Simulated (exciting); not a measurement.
# ZrO2: the O K edge from the Bethe–Salpeter equation

Wanted: the near-edge spectrum and the bound core excitons at the O K edge of ZrO2.

Calculated with exciting sodium; X-ray absorption, core-level Bethe-Salpeter equation, exchange and statically screened direct term, Tamm-Dancoff, all-electron LAPW+lo PBE.

Report form: the programs' logs are mostly left out.

## Step 1: Starting point

It takes space group P4_2/nmc (No. 137, tetragonal). Conventional cell: a = 3.596 Å, b = 3.596 Å, c = 5.177 Å, α = 90.00°, β = 90.00°, γ = 90.00°. Zr has 8 O at 2.08 to 2.37 Å nearest. Nearest to O lie 4 Zr at 2.08 to 2.37 Å. Farther neighbours and most contacts between anions are not listed.

Coordinates:

```xyz
6
Lattice="3.5961 0.0000 0.0000 0.0000 3.5961 0.0000 0.0000 0.0000 5.1770" Properties=species:S:1:pos:R:3 pbc="T T T"
Zr    1.7980    1.7980    2.5885
Zr    0.0000    0.0000    0.0000
O     1.7980    0.0000    4.1261
O     1.7980    0.0000    1.5376
O     0.0000    1.7980    3.6394
O     0.0000    1.7980    1.0509
```

Differences between curves are given as r.m.s. difference over r.m.s. height.

## Step 2: The self-consistent potential

The species files are the program's own, with muffin-tin radii set in the input.

Input file input.xml:

```
<input>
  <title>ZrO2</title>
  <structure speciespath="." autormt="false" epslat="1.0e-5">
    <crystal>
      <basevect>6.7956441155 0.0000000000 0.0000000000</basevect>
      <basevect>0.0000000000 6.7956441155 0.0000000000</basevect>
      <basevect>0.0000000000 0.0000000000 9.7831121454</basevect>
    </crystal>
    <species speciesfile="Zr.xml" rmt="2.213">
      <atom coord="0.5000000000 0.5000000000 0.5000000000"/>
      <atom coord="0.0000000000 0.0000000000 0.0000000000"/>
    </species>
    <species speciesfile="O.xml" rmt="1.604">
      <atom coord="0.5000000000 0.0000000000 0.7970000000"/>
      <atom coord="0.5000000000 0.0000000000 0.2970000000"/>
      <atom coord="0.0000000000 0.5000000000 0.7030000000"/>
      <atom coord="0.0000000000 0.5000000000 0.2030000000"/>
    </species>
  </structure>
  <groundstate do="fromscratch" xctype="GGA_PBE" ngridk="4 4 3" rgkmax="7" gmaxvr="14" nempty="8" swidth="0.001" maxscl="100" epsengy="1e-5"/>
</input>
```

Launch:

```bash
> OMP_NUM_THREADS=1 mpirun -n 2 exciting
```

It took 74 s on 2 MPI ranks of Arm Neoverse V2, shared host.

The mesh shows a gap of 4.03 eV. Core levels (Dirac, from the valence top):

| atom | level | energy (eV) |
| --- | --- | --- |
| Zr | 2s1/2 | -2461.4 |
| Zr | 2p1/2 | -2252.5 |
| Zr | 2p3/2 | -2166.6 |
| Zr | 3s1/2 | -397.5 |
| Zr | 3p1/2 | -319.8 |
| Zr | 3p3/2 | -306.1 |
| Zr | 3d3/2 | -169.1 |
| Zr | 3d5/2 | -166.6 |
| O | 1s1/2 | -503.6 |

## Step 3: A richer basis for the empty states

Each species file gets more local orbitals, built from u and its energy derivative at 0.15 Ha and u at 0.9 Ha.

input.xml is that of step 2.

Input file SPECIES.xml, added lines:

```
<lo l="L">  <!-- L = 0, 1, 2 -->
  <wf matchingOrder="0" trialEnergy="0.1500" searchE="false"/>
  <wf matchingOrder="1" trialEnergy="0.1500" searchE="false"/>
  <wf matchingOrder="0" trialEnergy="0.9000" searchE="false"/>
</lo>
```

Launch:

```bash
> OMP_NUM_THREADS=1 mpirun -n 2 exciting
```

Wall time 76 s (2 MPI ranks).

Against the first ground state the total energy moves by -8 meV an atom and the gap by 0.00 eV.

## Step 4: Screening, kernels and BSE for O atom 3

The absorber has 2 Zr at 2.08 Å and 2 Zr at 2.37 Å (distorted tetrahedral, site symmetry 2mm).

input.xml: that of step 3 with these lines changed.

```diff
@@ -19,3 +19,20 @@
   </structure>
-  <groundstate do="fromscratch" xctype="GGA_PBE" ngridk="4 4 3" rgkmax="7" gmaxvr="14" nempty="8" swidth="0.001" maxscl="100" epsengy="1e-5"/>
+  <groundstate do="skip" xctype="GGA_PBE" ngridk="4 4 3" rgkmax="7" gmaxvr="14" nempty="8" swidth="0.001" maxscl="100" epsengy="1e-5"/>
+  <xs xstype="BSE" ngridk="4 4 3" ngridq="4 4 3" vkloff="0.097 0.273 0.493" rgkmax="7" nempty="39" gqmax="3" lmaxapwwf="5" lmaxemat="2" broad="0.01654" tevout="true">
+    <energywindow intv="18.213 19.830" points="439"/>
+    <screening screentype="full" nempty="60"/>
+    <BSE xas="true" xasspecies="2" xasatom="1" xasedge="K" bsetype="singlet" nstlxas="1 35"/>
+    <qpointset>
+      <qpoint>0 0 0</qpoint>
+    </qpointset>
+    <plan>
+      <doonly task="xsgeneigvec"/>
+      <doonly task="writepmatxs"/>
+      <doonly task="scrgeneigvec"/>
+      <doonly task="scrwritepmat"/>
+      <doonly task="screen"/>
+      <doonly task="scrcoulint"/>
+      <doonly task="exccoulint"/>
+    </plan>
+  </xs>
 </input>
```

Input file input.xml for the last start (plan only):

```
  <plan>
    <doonly task="bse"/>
  </plan>
```

Launch:

```bash
> OMP_NUM_THREADS=1 mpirun -n 2 exciting
> OMP_NUM_THREADS=2 exciting
```

Elapsed: 28 min, on 2 MPI ranks.

Wall time by task: xsgeneigvec 18 s, writepmatxs 8.6 s, scrgeneigvec 18 s, scrwritepmat 5.4 s, screen 6.1 min, scrcoulint 10 min, exccoulint 10 min, bse 27 s.

The O K spectrum of O atom 3 (energy from the Kohn–Sham onset, core level to the lowest empty state found on the meshes used, 507.61 eV; the ground-state mesh sets it, and the shifted mesh has its lowest transition 0.16 eV above it; Im ε scaled to the maximum of the singlet run; cut below the end of the band set):

| E (eV) | isotropic | ε ⊥ c | ε ∥ c |
| --- | --- | --- | --- |
| -5.0 | 0.02 | 0.02 | 0.02 |
| -4.5 | 0.02 | 0.02 | 0.02 |
| -4.0 | 0.03 | 0.03 | 0.03 |
| -3.5 | 0.04 | 0.04 | 0.04 |
| -3.0 | 0.05 | 0.05 | 0.05 |
| -2.5 | 0.07 | 0.07 | 0.07 |
| -2.0 | 0.12 | 0.12 | 0.11 |
| -1.5 | 0.22 | 0.23 | 0.22 |
| -1.0 | 0.57 | 0.57 | 0.56 |
| -0.5 | 0.89 | 0.91 | 0.86 |
| 0.0 | 0.59 | 0.61 | 0.54 |
| 0.5 | 0.47 | 0.48 | 0.44 |
| 1.0 | 0.40 | 0.39 | 0.40 |
| 1.5 | 0.62 | 0.60 | 0.65 |
| 2.0 | 0.99 | 1.06 | 0.87 |
| 2.5 | 0.87 | 0.90 | 0.83 |
| 3.0 | 0.77 | 0.75 | 0.82 |
| 3.5 | 0.57 | 0.53 | 0.66 |
| 4.0 | 0.43 | 0.40 | 0.50 |
| 4.5 | 0.33 | 0.32 | 0.36 |
| 5.0 | 0.31 | 0.30 | 0.33 |
| 5.5 | 0.28 | 0.29 | 0.28 |
| 6.0 | 0.26 | 0.27 | 0.25 |
| 6.5 | 0.23 | 0.24 | 0.22 |
| 7.0 | 0.19 | 0.20 | 0.19 |
| 7.5 | 0.17 | 0.18 | 0.16 |
| 8.0 | 0.16 | 0.17 | 0.14 |
| 8.5 | 0.21 | 0.22 | 0.18 |
| 9.0 | 0.39 | 0.42 | 0.33 |
| 9.5 | 0.45 | 0.47 | 0.42 |
| 10.0 | 0.37 | 0.38 | 0.35 |
| 10.5 | 0.32 | 0.32 | 0.31 |
| 11.0 | 0.33 | 0.32 | 0.34 |
| 11.5 | 0.43 | 0.40 | 0.51 |
| 12.0 | 0.44 | 0.42 | 0.48 |
| 12.5 | 0.35 | 0.36 | 0.34 |
| 13.0 | 0.27 | 0.27 | 0.27 |
| 13.5 | 0.24 | 0.23 | 0.25 |
| 14.0 | 0.24 | 0.23 | 0.25 |
| 14.5 | 0.25 | 0.24 | 0.27 |
| 15.0 | 0.29 | 0.29 | 0.29 |
| 15.5 | 0.30 | 0.28 | 0.33 |
| 16.0 | 0.23 | 0.23 | 0.24 |
| 16.5 | 0.17 | 0.18 | 0.17 |
| 17.0 | 0.16 | 0.17 | 0.14 |
| 17.5 | 0.16 | 0.18 | 0.12 |
| 18.0 | 0.17 | 0.19 | 0.13 |
| 18.5 | 0.19 | 0.19 | 0.19 |
| 19.0 | 0.22 | 0.21 | 0.25 |
| 19.5 | 0.25 | 0.23 | 0.29 |
| 20.0 | 0.28 | 0.26 | 0.32 |
| 20.5 | 0.28 | 0.29 | 0.26 |
| 21.0 | 0.26 | 0.26 | 0.25 |
| 21.5 | 0.23 | 0.22 | 0.25 |
| 22.0 | 0.20 | 0.19 | 0.21 |
| 22.5 | 0.18 | 0.18 | 0.20 |

Maxima (height): -0.6 eV (0.93), 2.0 eV (1.00), 9.3 eV (0.46), 11.8 eV (0.46), 15.3 eV (0.31) and 20.2 eV (0.28).

The Hamiltonian has 3360 rows. The lowest groups of eigenvalues and the brightest ones, on the scale above (the program counts from the shifted mesh's onset, 0.16 eV higher). Core spinors bring spin-forbidden partners, so dark means forbidden by spin or by symmetry, and the shifted mesh splits states that symmetry would keep together:

| energy (eV) | states within 10 meV | relative strength |
| --- | --- | --- |
| -0.679 | 1 | dark |
| -0.655 | 1 | dark |
| -0.637 | 2 | 1.00 |
| -0.575 | 2 | 0.016 |
| -0.464 | 2 | 0.017 |
| -0.271 | 2 | 9.9e-4 |
| 1.627 | 2 | 0.12 |
| 1.843 | 1 | 0.15 |
| 1.954 | 1 | 0.22 |
| 2.035 | 4 | 0.078 |
| 9.118 | 2 | 0.14 |
| 9.557 | 4 | 0.087 |

## Step 5: Independent particles

input.xml: that of step 4 with these lines changed.

```diff
@@ -23,3 +23,3 @@
     <screening screentype="full" nempty="60"/>
-    <BSE xas="true" xasspecies="2" xasatom="1" xasedge="K" bsetype="singlet" nstlxas="1 35"/>
+    <BSE xas="true" xasspecies="2" xasatom="1" xasedge="K" bsetype="IP" nstlxas="1 35"/>
     <qpointset>
@@ -28,9 +28,3 @@
     <plan>
-      <doonly task="xsgeneigvec"/>
-      <doonly task="writepmatxs"/>
-      <doonly task="scrgeneigvec"/>
-      <doonly task="scrwritepmat"/>
-      <doonly task="screen"/>
-      <doonly task="scrcoulint"/>
-      <doonly task="exccoulint"/>
+      <doonly task="bse"/>
     </plan>
```

Launch:

```bash
> OMP_NUM_THREADS=2 exciting
```

Wall time 1.5 s (2 threads).

Maxima (height): 1.1 eV (0.54), 4.7 eV (0.80), 13.0 eV (0.53), 16.3 eV (0.41) and 21.8 eV (0.38); 1 lower ones aren't listed. Against the singlet run the r.m.s. difference is 67 %. Moving the earlier curve by +1.8 eV leaves 31 %. The highest maximum lies at 4.7 eV (0.80), against 2.0 eV (1.00).

## Step 6: Exchange alone

input.xml: that of step 5 with these lines changed.

```diff
@@ -23,3 +23,3 @@
     <screening screentype="full" nempty="60"/>
-    <BSE xas="true" xasspecies="2" xasatom="1" xasedge="K" bsetype="IP" nstlxas="1 35"/>
+    <BSE xas="true" xasspecies="2" xasatom="1" xasedge="K" bsetype="RPA" nstlxas="1 35"/>
     <qpointset>
```

Launch:

```bash
> OMP_NUM_THREADS=2 exciting
```

Run time: 27 s. Hardware: 2 threads.

Maxima (height): 1.1 eV (0.52), 4.7 eV (0.79), 13.0 eV (0.53), 16.3 eV (0.42) and 21.8 eV (0.39); 1 lower ones aren't listed. The spectrum differs from the independent-particle run by 3 % r.m.s.

## Step 7: Broadening

Changed against the first singlet run: half width (eV) from 0.45 to 1.35.

input.xml: that of step 6 with these lines changed.

```diff
@@ -20,6 +20,6 @@
   <groundstate do="skip" xctype="GGA_PBE" ngridk="4 4 3" rgkmax="7" gmaxvr="14" nempty="8" swidth="0.001" maxscl="100" epsengy="1e-5"/>
-  <xs xstype="BSE" ngridk="4 4 3" ngridq="4 4 3" vkloff="0.097 0.273 0.493" rgkmax="7" nempty="39" gqmax="3" lmaxapwwf="5" lmaxemat="2" broad="0.01654" tevout="true">
+  <xs xstype="BSE" ngridk="4 4 3" ngridq="4 4 3" vkloff="0.097 0.273 0.493" rgkmax="7" nempty="39" gqmax="3" lmaxapwwf="5" lmaxemat="2" broad="0.04961" tevout="true">
     <energywindow intv="18.213 19.830" points="439"/>
     <screening screentype="full" nempty="60"/>
-    <BSE xas="true" xasspecies="2" xasatom="1" xasedge="K" bsetype="RPA" nstlxas="1 35"/>
+    <BSE xas="true" xasspecies="2" xasatom="1" xasedge="K" bsetype="singlet" nstlxas="1 35"/>
     <qpointset>
```

Launch:

```bash
> OMP_NUM_THREADS=2 exciting
```

Elapsed: 28 s, on 2 threads.

The spectrum differs from the singlet run by 28 % r.m.s. The highest maximum lies at 2.3 eV (0.62), against 2.0 eV (1.00). Only the width of each line changes; the area stays. A table step wider than the lines misses their tops.

| E (eV) | first run | this run |
| --- | --- | --- |
| -11.0 | 0.01 | 0.02 |
| -10.0 | 0.01 | 0.02 |
| -9.0 | 0.01 | 0.02 |
| -8.0 | 0.01 | 0.03 |
| -7.0 | 0.01 | 0.03 |
| -6.0 | 0.01 | 0.04 |
| -5.0 | 0.02 | 0.06 |
| -4.0 | 0.03 | 0.08 |
| -3.0 | 0.05 | 0.13 |
| -2.0 | 0.12 | 0.23 |
| -1.0 | 0.57 | 0.41 |
| 0.0 | 0.59 | 0.49 |
| 1.0 | 0.40 | 0.51 |
| 2.0 | 0.99 | 0.61 |
| 3.0 | 0.77 | 0.57 |
| 4.0 | 0.43 | 0.44 |
| 5.0 | 0.31 | 0.34 |
| 6.0 | 0.26 | 0.29 |
| 7.0 | 0.19 | 0.25 |
| 8.0 | 0.16 | 0.25 |
| 9.0 | 0.39 | 0.31 |
| 10.0 | 0.37 | 0.33 |
| 11.0 | 0.33 | 0.33 |
| 12.0 | 0.44 | 0.33 |
| 13.0 | 0.27 | 0.29 |
| 14.0 | 0.24 | 0.26 |
| 15.0 | 0.29 | 0.25 |
| 16.0 | 0.23 | 0.23 |
| 17.0 | 0.16 | 0.20 |
| 18.0 | 0.17 | 0.20 |
| 19.0 | 0.22 | 0.21 |
| 20.0 | 0.28 | 0.23 |
| 21.0 | 0.26 | 0.22 |
| 22.0 | 0.20 | 0.19 |

## Step 8: Shipped basis

Changed against the first singlet run: added local orbitals (Ha) from 0.9 to none.

input.xml: that of step 7 with these lines changed.

```diff
@@ -20,4 +20,4 @@
   <groundstate do="skip" xctype="GGA_PBE" ngridk="4 4 3" rgkmax="7" gmaxvr="14" nempty="8" swidth="0.001" maxscl="100" epsengy="1e-5"/>
-  <xs xstype="BSE" ngridk="4 4 3" ngridq="4 4 3" vkloff="0.097 0.273 0.493" rgkmax="7" nempty="39" gqmax="3" lmaxapwwf="5" lmaxemat="2" broad="0.04961" tevout="true">
-    <energywindow intv="18.213 19.830" points="439"/>
+  <xs xstype="BSE" ngridk="4 4 3" ngridq="4 4 3" vkloff="0.097 0.273 0.493" rgkmax="7" nempty="39" gqmax="3" lmaxapwwf="5" lmaxemat="2" broad="0.01654" tevout="true">
+    <energywindow intv="18.216 19.833" points="439"/>
     <screening screentype="full" nempty="60"/>
@@ -28,3 +28,9 @@
     <plan>
-      <doonly task="bse"/>
+      <doonly task="xsgeneigvec"/>
+      <doonly task="writepmatxs"/>
+      <doonly task="scrgeneigvec"/>
+      <doonly task="scrwritepmat"/>
+      <doonly task="screen"/>
+      <doonly task="scrcoulint"/>
+      <doonly task="exccoulint"/>
     </plan>
```

Launch:

```bash
> OMP_NUM_THREADS=1 mpirun -n 2 exciting
```

The job ended after 16 min (2 MPI ranks).

The run was cut off at its time limit.

## Step 9: From independent particles to the full kernel

| level | curve passes 0.15 (eV) | highest maximum (eV) | its height |
| --- | --- | --- | --- |
| IP | 0.1 | 4.7 | 0.80 |
| RPA | 0.2 | 4.7 | 0.79 |
| singlet | -1.7 | 2.0 | 1.00 |

| E (eV) | IP | RPA | singlet |
| --- | --- | --- | --- |
| -4.0 | 0.01 | 0.01 | 0.03 |
| -3.0 | 0.02 | 0.02 | 0.05 |
| -2.0 | 0.03 | 0.02 | 0.12 |
| -1.0 | 0.04 | 0.04 | 0.57 |
| 0.0 | 0.13 | 0.12 | 0.59 |
| 1.0 | 0.53 | 0.50 | 0.40 |
| 2.0 | 0.23 | 0.22 | 0.99 |
| 3.0 | 0.38 | 0.36 | 0.77 |
| 4.0 | 0.70 | 0.67 | 0.43 |
| 5.0 | 0.74 | 0.75 | 0.31 |
| 6.0 | 0.42 | 0.43 | 0.26 |
| 7.0 | 0.31 | 0.31 | 0.19 |
| 8.0 | 0.23 | 0.23 | 0.16 |
| 9.0 | 0.14 | 0.14 | 0.39 |
| 10.0 | 0.29 | 0.29 | 0.37 |
| 11.0 | 0.36 | 0.36 | 0.33 |
| 12.0 | 0.35 | 0.35 | 0.44 |
| 13.0 | 0.53 | 0.53 | 0.27 |
| 14.0 | 0.36 | 0.37 | 0.24 |
| 15.0 | 0.30 | 0.31 | 0.29 |
| 16.0 | 0.39 | 0.40 | 0.23 |
| 17.0 | 0.30 | 0.31 | 0.16 |
| 18.0 | 0.21 | 0.22 | 0.17 |
| 19.0 | 0.21 | 0.22 | 0.22 |
| 20.0 | 0.27 | 0.27 | 0.28 |
| 21.0 | 0.37 | 0.37 | 0.26 |
| 22.0 | 0.38 | 0.39 | 0.20 |

## Step 10: Summary of results

```yaml
absorber_and_edge: O K, atom 3
surroundings: 2 Zr at 2.08 Å and 2 Zr at 2.37 Å (distorted tetrahedral, site symmetry 2mm)
first_bright_state: -0.64 eV from the Kohn–Sham onset, on this mesh
highest_maximum: 2.0 eV
cost_of_the_bse_run: 28 min on 2 MPI ranks of Arm Neoverse V2, shared host; the last task ran on as many threads
```

What this shows: Is a core exciton bound? Yes on this mesh: the first bright state (over 5 % of the brightest) lies at -0.64 eV from the Kohn–Sham onset and at -0.79 eV from the lowest bare transition of its own mesh. Changing the half width (eV) from 0.45 to 1.35 alters the spectrum by 28 % r.m.s. Exchange alone changes the independent-particle spectrum by 3 % r.m.s. Binding energies aren't converged on 48 k points, and fine structure above the first lines is partly noise of the mesh. Exchange and the short-range direct term aren't converged in the kernel cutoff. The zero comes from the unshifted 4×4×3 ground-state mesh; it is exact only where the band minimum lies on that mesh. The Kohn–Sham onset, 508 eV, is no photon energy: the scale needs a rigid shift. No quasiparticle correction widens the gap or stretches the bands. Vibrations and energy-dependent lifetimes are left out. The structure is a published determination, not relaxed.

[Logs are printed without paths, hosts, clocks, repeated set-up lines and the standing remarks that a program may print on its own settings, such as how far it seeks lower states.]

[Hosts, paths, dates, database ids (printed as entryN), source tags and the programs' standing remarks are cut or masked in the printed files.]
